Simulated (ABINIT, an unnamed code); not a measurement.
# CsCaF3 (Pm-3m): Bethe-Salpeter spectra with ABINIT, part 2 of 3

Aim: the absorption spectrum of CsCaF3 (Pm-3m) with electron-hole interaction, and what each part of the kernel does.

ABINIT 10.8.3 and the unnamed code; LDA and many-body steps on it, plane waves. Known limits of the many-body steps: not at the basis limit; no spin-orbit coupling; coarse k mesh; bindings not settled in the k mesh.

So far. Step 5 (Excitons): The lowest state lies at 8.696 eV, 1.869 eV under the direct gap. Step 6 (Triplet (no exchange term)): The lowest triplet lies at 8.686 eV; without spin-orbit coupling triplets are dark, so no spectrum is read.

## (7) Beyond Tamm-Dancoff

Level of this step: Bethe-Salpeter equation on LDA with a scissors shift, plane waves, norm-conserving pseudopotentials (ABINIT).

run.abi reads:

```
acell 3*1.0 Angstrom
rprim 
  4.520531030000 0.000000000000 0.000000000000
  0.000000000000 4.520531030000 0.000000000000
  0.000000000000 0.000000000000 4.520531030000
ntypat 3
znucl 55 20 9
natom 5
typat 1 2 3 3 3
xred 
  0.000000000000 0.000000000000 0.000000000000
  0.500000000000 0.500000000000 0.500000000000
  0.000000000000 0.500000000000 0.500000000000
  0.500000000000 0.000000000000 0.500000000000
  0.500000000000 0.500000000000 0.000000000000
pp_dirpath "pseudos"
pseudos "Cs.upf, Ca.upf, F.upf"
ecut 36
ngkpt 2 2 2
nshiftk 1
shiftk 0 0 0
kptopt 1
chksymbreak 0
istwfk *1
occopt 1
irdwfk 1
optdriver 99
bs_calctype 1
mbpt_sciss 3.701 eV
bs_loband 12
nband 26
bs_exchange_term 1
bs_coulomb_term 11
bs_coupling 1
bs_algorithm 1
bs_freq_mesh 0 15 0.1 eV
zcut 0.15 eV
ecuteps 3.6
ecutwfn 18
inclvkb 2
irdscr 1
indata_prefix "in"
outdata_prefix "out"
tmpdata_prefix "tmp"
```

Started as:

```sh
$ OMP_NUM_THREADS=1 mpirun -n 4 abinit run.abi > log
```

Numbers of over 12 decimals in the logs are rounded to 6 here.

What it wrote:

```text
.Version 10.8.3 of ABINIT. v10.8.2 released Aug 2026.

 Symmetries : space group Pm -3 m (#221); Bravais cP (primitive cubic)
[... echo of the input left out ...]
== DATASET  1 ==================================================================
-   mpi_nproc: 4, omp_nthreads: 1 (-1 if OMP is not activated)

--- !DatasetInfo
iteration_state: {dtset: 1, }
dimensions: {natom: 5, nkpt: 4, mband: 26, nsppol: 1, nspinor: 1, nspden: 1, mpw: 2301, }
cutoff_energies: {ecut:  18.0, pawecutdg:  -1.0, }
electrons: {nelect:   4.00000000E+01, charge:   0.00000000E+00, occopt:   1.00000000E+00, tsmear:   1.00000000E-02, }

 Exciton: Calculation of dielectric properties by solving the Bethe-Salpeter equation
 in frequency domain and reciprocal space on a transitions basis set.
 Based on a program developed by L. Reining, V. Olevano, F. Sottile,
 S. Albrecht, and G. Onida. Incorporated in ABINIT by M. Giantomassi.

.Using double precision arithmetic ; gwpc =  8

[... cell and pseudopotentials left out ...]
--------------------------------------------------------------------------------

 ==== K-mesh for the wavefunctions ====
 Number of points in the irreducible wedge :     4
[... list of points left out ...]
 Together with 48 symmetry operations and time-reversal symmetry
 yields     8 points in the full Brillouin Zone.

 ==== Q-mesh for the screening function ====
 Number of points in the irreducible wedge :     4
[... list of points left out ...]
 Together with 48 symmetry operations and time-reversal symmetry
 yields     8 points in the full Brillouin Zone.

 vcoul_init : cutoff-mode = AUXILIARY_FUNCTION
 q-points for optical limit:   1
     1)      0.000010    0.000020    0.000030
 setmesh: FFT mesh size selected  =    24x   24x   24
          total number of points  =        13824
[...]
q = (  0.000000  0.000000  1.359592) [r.l.u.]
 q = (  1.359592  0.000000  0.000000) [r.l.u.]
 q = (  0.000000  1.359592  0.000000) [r.l.u.]
 q = (  0.000000  0.000000  1.359592) [r.l.u.]
 Number of electrons calculated from density =   39.9456; Expected =   40.0000
 average of density, n =  0.064077
 r_s =    1.5503
 omega_plasma =   24.4179 [eV]

. Writing resonant excitonic Hamiltonian on file out_BSR; file size=   0.00 [Gb].
. Writing coupling excitonic Hamiltonian on file out_BSC; file size=   0.00 [Gb].
. Direct diagonalization of the full excitonic Hamiltonian, Matrix size= 864
. Using LAPACK sequential version to solve FHv = ev with H positive definite.
 First excitonic eigenvalue:    8.74 [eV].
 Last  excitonic eigenvalue:   15.42 [eV].

 GW  direct gap      10.57  0.00 [eV]
 EXC direct gap       8.74  0.00 [eV]
 EXC binding energy   1.83  0.00 [eV]

 Excitonic eigenvalues up to the GW energy gap [eV]
433 (  8.74  0.00)
434 (  8.74  0.00)
435 (  8.74  0.00)
[...]
486 ( 10.56  0.00)
487 ( 10.56  0.00)

 Macroscopic dielectric function:
 omega [eV] <KS_RPA_nlf>  <GW_RPA_nlf>  <BSE>
   0.0000   1.5973   0.0000   1.4218   0.0000   1.5310   0.0000
   0.1000   1.5974   0.0002   1.4218   0.0001   1.5310   0.0002
   0.2000   1.5977   0.0005   1.4219   0.0002   1.5312   0.0003
[...]
0.8000   1.6024   0.0019   1.4235   0.0006   1.5345   0.0013
   0.9000   1.6037   0.0022   1.4240   0.0007   1.5354   0.0015

 Writing KS-RPA macroscopic dielectric function without local fields to file: out_RPA_NLF_MDF
 Writing GW-RPA macroscopic dielectric function without local fields to file: out_GW_NLF_MDF
 Writing EXC Macroscopic dielectric function to file: out_EXC_MDF

== END DATASET(S) ==============================================================
================================================================================

 -outvars: echo values of variables after computation  --------
           etotal      0.0000000000E+00
            nband          26
             nkpt           4
          spgroup         221
 [... the other variables as echoed above ...]

 Calculation completed.
```

Hardware: 4 MPI ranks of Arm Neoverse V2, shared host.

Numbers from this step:

- direct gap of the transition levels: 10.56 eV
- transitions in the window: 432
- lowest state: 8.74 eV
- binding of the lowest state below the direct gap: 1.825 eV
- Coulomb term of one mesh cell: 1.910 eV

The binding is 0.96 times the screened Coulomb term of one mesh cell (1.91 eV), so it is not shown settled.

The lowest state lies at 8.740 eV, 1.825 eV under the direct gap.

The ε₂ has structure finer than the step of the table below, so its rows give means over 0.5 eV, whole bins alone (the curve runs from 0 to 15 eV). Peaks (eV: height): BSE 8.70: 4.80, 10.20: 6.13; no electron-hole interaction 10.60: 1.94, 12.60: 6.28, 13.80: 2.71; Kohn-Sham, no shift 6.90: 1.93, 8.90: 6.27, 10.10: 2.71, 11.90: 1.08.

Mean over the three Cartesian directions of q; broadening 0.15 eV; transition window only. Limits: finite bands, cutoff and mesh; no spin-orbit coupling; coarse k mesh; exciton not shown settled in the k mesh. ε₂ against photon energy; means over each step:

| photon energy (eV) | BSE | no electron-hole interaction | Kohn-Sham, no shift |
| --- | --- | --- | --- |
| 0.5 | 8.3e-4 | 4.0e-4 | 0.00118 |
| 1.0 | 0.00166 | 8.1e-4 | 0.00243 |
| 1.5 | 0.0026 | 0.00122 | 0.00374 |
| 2.0 | 0.00360 | 0.00170 | 0.00527 |
| 2.5 | 0.00470 | 0.00220 | 0.00706 |
| 3.0 | 0.00602 | 0.00271 | 0.00931 |
| 3.5 | 0.00763 | 0.00332 | 0.0122 |
| 4.0 | 0.00958 | 0.00400 | 0.0161 |
| 4.5 | 0.0122 | 0.00481 | 0.0218 |
| 5.0 | 0.0156 | 0.00575 | 0.0311 |
| 5.5 | 0.0204 | 0.00689 | 0.0488 |
| 6.0 | 0.0275 | 0.00832 | 0.0975 |
| 6.5 | 0.0391 | 0.0101 | 0.481 |
| 7.0 | 0.0601 | 0.0126 | 1.14 |
| 7.5 | 0.108 | 0.0158 | 0.308 |
| 8.0 | 0.276 | 0.0205 | 0.505 |
| 8.5 | 2.09 | 0.0280 | 2.45 |
| 9.0 | 1.99 | 0.0412 | 4.98 |
| 9.5 | 0.830 | 0.0715 | 1.88 |
| 10.0 | 3.98 | 0.206 | 1.90 |
| 10.5 | 2.95 | 1.23 | 0.987 |
| 11.0 | 0.983 | 0.436 | 0.392 |
| 11.5 | 0.597 | 0.336 | 0.348 |
| 12.0 | 0.616 | 1.31 | 0.720 |
| 12.5 | 0.601 | 4.78 | 0.133 |
| 13.0 | 0.384 | 3.00 | 0.0508 |
| 13.5 | 0.348 | 1.45 | 0.0311 |
| 14.0 | 0.443 | 1.66 | 0.0220 |
| 14.5 | 0.0729 | 0.586 | 0.0167 |

## (8) Dielectric constant by perturbation theory

This step: unnamed code; DFT, LDA, linear response to an electric field, plane waves, PAW.

ε∞ sets how strongly the crystal screens. Perturbation theory gives it with local fields and without a sum over empty bands.

input.yaml reads:

```yaml
crystal:
  lattice:
    - [4.52053103, 0.0, 0.0]
    - [0.0, 4.52053103, 0.0]
    - [0.0, 0.0, 4.52053103]
  atoms:
    - { symbol: Cs, position: [0.0, 0.0, 0.0] }
    - { symbol: Ca, position: [0.5, 0.5, 0.5] }
    - { symbol: F, position: [0.0, 0.5, 0.5] }
    - { symbol: F, position: [0.5, 0.0, 0.5] }
    - { symbol: F, position: [0.5, 0.5, 0.0] }
kpoints:
  mp_grid: { grid: [6, 6, 6] }
hamiltonian:
  xc: lda
scf:
  occupations: { method: fixed }
dielectric: {}
```

Started as:

```sh
$ dft run input.yaml --threads 4 --pin off --max-ram 7372MiB --backend cpu --events-out ev --progress --plain --runs-dir out
```

What it wrote:

```text
Engine: dft, aarch64-unknown-linux-gnu
Pseudopotentials: kind: paw
Pseudopotential: Cs, paw, valence charge 9, recommended cutoff 420 eV (normal), Cs.paw
Pseudopotential: Ca, paw, valence charge 10, recommended cutoff 420 eV (normal), Ca.paw
Pseudopotential: F, paw, valence charge 7, recommended cutoff 420 eV (normal), F.paw
Functional definition: SPW92
  exchange = slater_x
  correlation = pw_c
[...]
2.42319   -0.00000    0.00000
         0.00000    2.42319    0.00000
[...]
site 2:
[...]
site 3:
[...]
0.00000    0.00000   -1.07635
    site 4:
        -1.07635   -0.00000    0.00000
        -0.00000   -1.07635    0.00000
         0.00000    0.00000   -1.59776
  Z* charge neutrality: 4.840e-5 e pre-enforcement
  k-mesh period / interband length: 27.1 Å / 1.05 Å = 25.90 at k = (0.0000, 0.0000, 0.0000), direct gap 6.849 eV — 14 or more, which is no proof of convergence
[key lines of the parts left out:]
SCF converged after 8 iterations
Free energy (F): -9668.031651 eV
Fermi energy:    2.235297 eV
```

Run time: 6.1 s. Hardware: 4 threads; peak memory 0.73 GiB; 23 s of CPU time.

The field response gives a mean ε∞ of 2.40, which the model screening below takes as its input.

## (9) Model screening

This step: ABINIT 10.8.3; Bethe-Salpeter equation on LDA with a scissors shift, plane waves, norm-conserving pseudopotentials.

run.abi: that of step 7 with these lines changed.

```diff
@@ -29,9 +29,9 @@
 mbpt_sciss 3.701 eV
-bs_loband 12
-nband 26
+bs_loband 9
+nband 30
 bs_exchange_term 1
-bs_coulomb_term 11
-bs_coupling 1
-bs_algorithm 1
-bs_freq_mesh 0 15 0.1 eV
+bs_coulomb_term 21
+bs_coupling 0
+bs_algorithm 2
+bs_freq_mesh 0 17 0.1 eV
 zcut 0.15 eV
@@ -40,3 +40,6 @@
 inclvkb 2
-irdscr 1
+mdf_epsinf 2.4
+irdden 1
+bs_haydock_niter 300
+bs_haydock_tol -0.02 0
 indata_prefix "in"
```

Started as:

```sh
$ OMP_NUM_THREADS=1 mpirun -n 4 abinit run.abi > log
```

What it wrote:

```text
.Version 10.8.3 of ABINIT. v10.8.2 released Aug 2026.

 Symmetries : space group Pm -3 m (#221); Bravais cP (primitive cubic)
[... echo of the input left out ...]
== DATASET  1 ==================================================================
-   mpi_nproc: 4, omp_nthreads: 1 (-1 if OMP is not activated)

--- !DatasetInfo
iteration_state: {dtset: 1, }
dimensions: {natom: 5, nkpt: 4, mband: 30, nsppol: 1, nspinor: 1, nspden: 1, mpw: 2301, }
cutoff_energies: {ecut:  18.0, pawecutdg:  -1.0, }
[...]
0.1000   2.1699   0.0003   1.8667   0.0001   2.0327   0.0002
   0.2000   2.1703   0.0007   1.8668   0.0003   2.0329   0.0005
[...]
0.8000   2.1771   0.0028   1.8694   0.0010   2.0378   0.0020
   0.9000   2.1791   0.0031   1.8702   0.0012   2.0392   0.0022

== END DATASET(S) ==============================================================
================================================================================

 -outvars: echo values of variables after computation  --------
           etotal      0.0000000000E+00
            nband          30
             nkpt           4
          spgroup         221
 [... the other variables as echoed above ...]

 Calculation completed.
```

Numbers from this step:

- direct gap of the transition levels: 10.56 eV
- transitions in the window: 960
- Coulomb term of one mesh cell: 1.885 eV

## (10) Empty states on the mesh, 4×4×4 mesh, 37 bands

This step: DFT, LDA, plane waves, norm-conserving pseudopotentials.

run.abi: that of step 9 with these lines changed.

```diff
@@ -18,28 +18,15 @@
 ecut 36
-ngkpt 2 2 2
+ngkpt 4 4 4
 nshiftk 1
-shiftk 0 0 0
-kptopt 1
+shiftk 0.11 0.21 0.31
+kptopt 3
 chksymbreak 0
+iscf -2
+irdden 1
 istwfk *1
-occopt 1
-irdwfk 1
-optdriver 99
-bs_calctype 1
-mbpt_sciss 3.701 eV
-bs_loband 9
-nband 30
-bs_exchange_term 1
-bs_coulomb_term 21
-bs_coupling 0
-bs_algorithm 2
-bs_freq_mesh 0 17 0.1 eV
-zcut 0.15 eV
-ecuteps 3.6
-ecutwfn 18
-inclvkb 2
-mdf_epsinf 2.4
-irdden 1
-bs_haydock_niter 300
-bs_haydock_tol -0.02 0
+nband 37
+nbdbuf 4
+tolwfr 1e-09
+nstep 60
+prtvol 0
 indata_prefix "in"
```

What it wrote:

```text
.Version 10.8.3 of ABINIT. v10.8.2 released Aug 2026.

 Symmetries : space group Pm -3 m (#221); Bravais cP (primitive cubic)
[... echo of the input left out ...]
== DATASET  1 ==================================================================
-   mpi_nproc: 4, omp_nthreads: 1 (-1 if OMP is not activated)

--- !DatasetInfo
iteration_state: {dtset: 1, }
dimensions: {natom: 5, nkpt: 64, mband: 37, nsppol: 1, nspinor: 1, nspden: 1, mpw: 6463, }
cutoff_energies: {ecut:  36.0, pawecutdg:  -1.0, }
[...]
-0.00855    0.00163    0.00412    0.00423    0.26265    0.30391    0.30496    0.31560
   0.31675    0.31771    0.40556    0.40760    0.44648    0.45147    0.45516    0.53672
   0.54455    0.54900    0.61193    0.61566    0.61778
 prteigrs : prtvol=0 or 1, do not print more k-points.

== END DATASET(S) ==============================================================
================================================================================

 -outvars: echo values of variables after computation  --------
            nband          37
             nkpt          64
          spgroup         221
 [... the other variables as echoed above ...]

 Calculation completed.
```

Numbers from this step:

| Quantity | Value |
| --- | --- |
| gap | 7.004 eV |
| k of the valence top | -0.4725, -0.4475, -0.4225 |
| k of the conduction bottom | 0.0275, 0.0525, 0.0775 |
| least direct gap | 7.032 eV |
| k points computed | 64 |
| lowest point of the top converged band, above the valence top | 13.91 eV |

On this mesh the gap is 7.004 eV.

## (11) Denser, shifted k mesh (4×4×4)

This step: Bethe-Salpeter equation on LDA with a scissors shift, plane waves, norm-conserving pseudopotentials.

run.abi: that of step 10 with these lines changed.

```diff
@@ -23,10 +23,23 @@
 chksymbreak 0
-iscf -2
+istwfk *1
+occopt 1
+irdwfk 1
+optdriver 99
+bs_calctype 1
+mbpt_sciss 3.701 eV
+bs_loband 11
+nband 30
+bs_exchange_term 1
+bs_coulomb_term 21
+bs_coupling 0
+bs_algorithm 2
+bs_freq_mesh 0 17 0.1 eV
+zcut 0.15 eV
+ecuteps 3
+ecutwfn 18
+inclvkb 2
+mdf_epsinf 2.4
 irdden 1
-istwfk *1
-nband 37
-nbdbuf 4
-tolwfr 1e-09
-nstep 60
-prtvol 0
+bs_haydock_niter 300
+bs_haydock_tol -0.02 0
 indata_prefix "in"
```

What it wrote:

```text
.Version 10.8.3 of ABINIT. v10.8.2 released Aug 2026.

 Symmetries : space group Pm -3 m (#221); Bravais cP (primitive cubic)
[... echo of the input left out ...]
== DATASET  1 ==================================================================
-   mpi_nproc: 4, omp_nthreads: 1 (-1 if OMP is not activated)

--- !DatasetInfo
iteration_state: {dtset: 1, }
dimensions: {natom: 5, nkpt: 64, mband: 30, nsppol: 1, nspinor: 1, nspden: 1, mpw: 2297, }
cutoff_energies: {ecut:  18.0, pawecutdg:  -1.0, }
[...]
0.1000   1.8688   0.0003   1.6407   0.0001   1.7833   0.0002
   0.2000   1.8690   0.0005   1.6408   0.0002   1.7835   0.0004
[...]
0.8000   1.8741   0.0020   1.6428   0.0008   1.7873   0.0015
   0.9000   1.8755   0.0023   1.6433   0.0009   1.7884   0.0017

== END DATASET(S) ==============================================================
================================================================================

 -outvars: echo values of variables after computation  --------
           etotal      0.0000000000E+00
            nband          30
             nkpt          64
          spgroup         221
 [... the other variables as echoed above ...]

 Calculation completed.
```

Hardware: 4 MPI ranks.

Numbers from this step:

```yaml
direct_gap_of_the_transition_levels: 10.73 eV
transitions_in_the_window: 6400
coulomb_term_of_one_mesh_cell: 0.9424 eV
```

## (12) Empty states on the mesh, 4×4×4 mesh, 37 bands

This step: DFT, LDA, plane waves, norm-conserving pseudopotentials.

run.abi: that of step 11 with these lines changed.

```diff
@@ -23,23 +23,10 @@
 chksymbreak 0
+iscf -2
+irdden 1
 istwfk *1
-occopt 1
-irdwfk 1
-optdriver 99
-bs_calctype 1
-mbpt_sciss 3.701 eV
-bs_loband 11
-nband 30
-bs_exchange_term 1
-bs_coulomb_term 21
-bs_coupling 0
-bs_algorithm 2
-bs_freq_mesh 0 17 0.1 eV
-zcut 0.15 eV
-ecuteps 3
-ecutwfn 18
-inclvkb 2
-mdf_epsinf 2.4
-irdden 1
-bs_haydock_niter 300
-bs_haydock_tol -0.02 0
+nband 37
+nbdbuf 4
+tolwfr 1e-09
+nstep 60
+prtvol 0
 indata_prefix "in"
```

What it wrote:

```text
.Version 10.8.3 of ABINIT. v10.8.2 released Aug 2026.

 Symmetries : space group Pm -3 m (#221); Bravais cP (primitive cubic)
[... echo of the input left out ...]
== DATASET  1 ==================================================================
-   mpi_nproc: 4, omp_nthreads: 1 (-1 if OMP is not activated)

--- !DatasetInfo
iteration_state: {dtset: 1, }
dimensions: {natom: 5, nkpt: 64, mband: 37, nsppol: 1, nspinor: 1, nspden: 1, mpw: 6463, }
cutoff_energies: {ecut:  36.0, pawecutdg:  -1.0, }
[...]
-0.00855    0.00163    0.00412    0.00423    0.26265    0.30391    0.30496    0.31560
   0.31675    0.31771    0.40556    0.40760    0.44648    0.45147    0.45516    0.53672
   0.54455    0.54900    0.61193    0.61566    0.61778
 prteigrs : prtvol=0 or 1, do not print more k-points.

== END DATASET(S) ==============================================================
================================================================================

 -outvars: echo values of variables after computation  --------
            nband          37
             nkpt          64
          spgroup         221
 [... the other variables as echoed above ...]

 Calculation completed.
```

Numbers from this step:

```
gap                                                           : 7.004 eV
k of the valence top                                          : -0.4725, -0.4475, -0.4225
k of the conduction bottom                                    : 0.0275, 0.0525, 0.0775
least direct gap                                              : 7.032 eV
k points computed                                             : 64
lowest point of the top converged band, above the valence top : 13.91 eV
```

On this mesh the gap is 7.004 eV.

(Part 2 of 3 ends here.)

[Paths, hosts, dates, memory and timing lines, banners, echoed tables and standing remarks are left out of the program output.]

[Logs are printed without paths, hosts, clocks, repeated set-up lines and the standing remarks that a program may print on its own settings, such as how far it seeks lower states.]

[Runs of the session that timed out or met a known fault of the program may be left out.]

[Hosts, paths, dates, database ids (printed as entryN), source tags and the programs' standing remarks are cut or masked in the printed files.]

[G0W0 gaps are taken among the corrected bands and points alone; a level outside them can change the order at an edge.]

[Where the unnamed code stands beside ABINIT at settings called matched, ABINIT's density can come from a denser mesh and the files from another edition; pairs whose starting gaps differed by over 0.03 eV were left out, so agreement reads better than it is.]
